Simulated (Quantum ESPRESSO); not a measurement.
RbCl (Fm-3m): modes at Γ and the response to a field. Symmetry: Fm-3m, No. 225, cubic system. Conventional cell: a = 6.378 Å, b = 6.378 Å, c = 6.378 Å, α = 90.00°, β = 90.00°, γ = 90.00°. Rb has 6 Cl at 3.19 Å nearest. Nearest to Cl lie 6 Rb at 3.19 Å. Farther neighbours and most contacts between anions are not listed. The calculation used DFT LDA, scalar-relativistic, plane waves, PseudoDojo norm-conserving pseudopotentials in Quantum ESPRESSO 7.5, with cutoff 56 Ry, 6×6×6 k-mesh, fixed occupations, response threshold 1.00e-18, field response on, q point (0, 0, 0) in one of its runs. The space group after relaxation is Fm-3m. The volume per atom is 32.4 Å³ and the gap on the k-mesh is 4.85 eV. The highest optical zone-centre mode (no LO-TO term) is 131.9 cm⁻¹. The highest mode moved by the LO-TO term is 183.1 cm⁻¹, the mean high-frequency dielectric constant is 2.52 and the largest Born charge in size (third of the trace) is 1.16 e. The mean static dielectric constant is 4.86 and the imaginary optical modes at the zone centre (no q mesh in this session) are none. At the LDA level the optical modes of RbCl (Fm-3m) at the zone centre (no LO-TO term) lie at 132 cm⁻¹. Along the directions run, the highest mode that the macroscopic field moves lies at 183 cm⁻¹. The database entry behind the starting cell differs from later determinations by our own check (about 0.5 % short). Left out of this account: PBE with PseudoDojo NC, since it is gradient-corrected and no frozen-mode check or second program bears its response out; PBEsol with PseudoDojo NC, since it is gradient-corrected and no frozen-mode check or second program bears its response out. What is said of the levels holds for those shown. These are harmonic frequencies at zero temperature: anharmonic shifts and linewidths and thermal expansion are left out.

```xyz
2
Lattice="0.0000 3.1889 3.1889 3.1889 0.0000 3.1889 3.1889 3.1889 0.0000" Properties=species:S:1:pos:R:3 pbc="T T T"
Rb    0.0000    0.0000    0.0000
Cl    3.1889    3.1889    3.1889
```

Measured cost of this study's runs, whether or not they are used above (LDA, RbCl, 2 atoms, k-mesh 6×6×6), on shared hosts:

| program | run | cutoff | hardware | runs | wall time |
| --- | --- | --- | --- | --- | --- |
| Quantum ESPRESSO's pw.x | SCF | 56 Ry | 4 MPI ranks of Intel Xeon at 2.50GHz (Skylake/Cascade Lake) | 2 | 17 to 29 s each |
| Quantum ESPRESSO's pw.x | cell relaxation | 67 Ry | 4 MPI ranks of Intel Xeon at 2.50GHz (Skylake/Cascade Lake) | 1 | 3 min |
| Quantum ESPRESSO's ph.x | phonons by linear response | 56 Ry | 4 MPI ranks of Intel Xeon at 2.50GHz (Skylake/Cascade Lake) | 1 | 3.9 min |
| Quantum ESPRESSO's dynmat.x | zone-centre modes, IR and Raman | 56 Ry | 1 thread of Intel Xeon at 2.50GHz (Skylake/Cascade Lake) | 2 | 0.8 to 0.84 s each |

Each time is that of one step. Some steps read the files of earlier runs, which need not all be listed here.

[Host names and launcher messages were left out of these logs when they were recorded.]

[Logs are printed without paths, hosts, clocks, repeated set-up lines and the standing remarks that a program may print on its own settings, such as how far it seeks lower states.]

[Hosts, paths, dates, database ids (printed as entryN), source tags and the programs' standing remarks are cut or masked in the printed files.]
